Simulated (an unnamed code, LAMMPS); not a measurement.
# Settings and their price: glassy 56SiO2-24Al2O3-8MgO-8ZnO-4BeO (mol %) (82 atoms)

Density of this cell: 2.79 g/cm³. The cell holds 82 atoms: 14 Si, 12 Al, 2 Mg, 2 Zn, 1 Be and 51 O. Cell: a = 10.085 Å, b = 10.085 Å, c = 10.085 Å, α = 90.0°, β = 90.0°, γ = 90.0°. 82 atoms (14 Si, 12 Al, 2 Mg, 2 Zn, 1 Be, 51 O) placed at random at 2.66 g/cm³, melted at 4000 K for 10 ps at fixed volume with the Morse and Coulomb pair potential with partial charges (Pedone, Malavasi, Menziani, Cormack and Segre, J. Phys. Chem. B 110, 11780 (2006)). Quenched from 2000 K to 300 K at 500 K/ps and fixed volume, held 10 ps at zero pressure.

Geometry: as in the input.

Reference run: Kohn-Sham DFT, PBE, PAW (set soft_2), plane waves (unnamed code), cutoff 420 eV, Γ point, fixed occupations.

| Item | Value |
| --- | --- |
| r.m.s. force component | 1.244 eV/Å |
| pressure | 6.853 GPa |
| gap (highest filled to lowest empty level) | 3.402 eV |
| SCF cycles | 10 |
| time | 14 s on 4 threads of Arm Neoverse V2, shared host |

Q: Estimate how much each variant changes the results, and its time and memory.
- functional PBE0
- own harder PAW set (960 eV)
- k-mesh 2×2×2
- r2SCAN+rVV10 (500 eV)
- accuracy high
- functional HSE06
- cutoff 600 eV
- cutoff 200 eV

Differences are against the plane-wave reference (Kohn-Sham DFT, PBE, PAW (set soft_2), plane waves), whose r.m.s. force component is 1.24 eV/Å. Energies are set beside the reference only for runs with its functional, potentials and electron count. The program adds a Pulay correction for the finite basis to its stress, so pressure follows the cutoff otherwise than in a code without one. Times are for 4 threads of Arm Neoverse V2, shared host. The reference's time includes grids, which some other runs skip.

```tsv
run	Δ force, r.m.s. (meV/Å)	share of r.m.s. force (%)	Δ energy (meV/atom)	Δ pressure (GPa)	Δ gap (eV)	cycles	time	host memory (GiB)
reference	-	-	-	-	-	10	14 s	1.3
functional PBE0	159	12.8	-	-5.09	2.49	17	3 min	2.9
own harder PAW set (960 eV)	7.59	0.610	-	-0.0244	0.0103	13	63 s	6.3
k-mesh 2×2×2	5.95	0.478	-1.66	0.0204	0.0046	10	1.8 min	6.3
r2SCAN+rVV10 (500 eV)	111	8.90	-	-5.65	0.527	10	1.9 min	4.1
accuracy high	0.011	9.0e-4	0	0	0	12	14 s	1.4
functional HSE06	156	12.6	-	-4.99	1.73	17	2.8 min	2.9
cutoff 600 eV	0.755	0.0607	-3.78	0.007	9.0e-4	10	20 s	1.9
cutoff 200 eV	400	32.1	4344	4.34	-0.495	11	5.2 s	0.65
```

Among the changes of functional, dispersion, potentials or spin set against this reference, functional PBE0 moves the forces most, by 159 meV/Å r.m.s. (13 %). Among numerical settings the force difference runs from 0.011 meV/Å (accuracy high) to 400 meV/Å (cutoff 200 eV). The gap changes by +2.49 eV with PBE0. 

[Logs are printed without paths, hosts, clocks, repeated set-up lines and the standing remarks that a program may print on its own settings, such as how far it seeks lower states.]

[Hosts, paths, dates, database ids (printed as entryN), source tags and the programs' standing remarks are cut or masked in the printed files.]
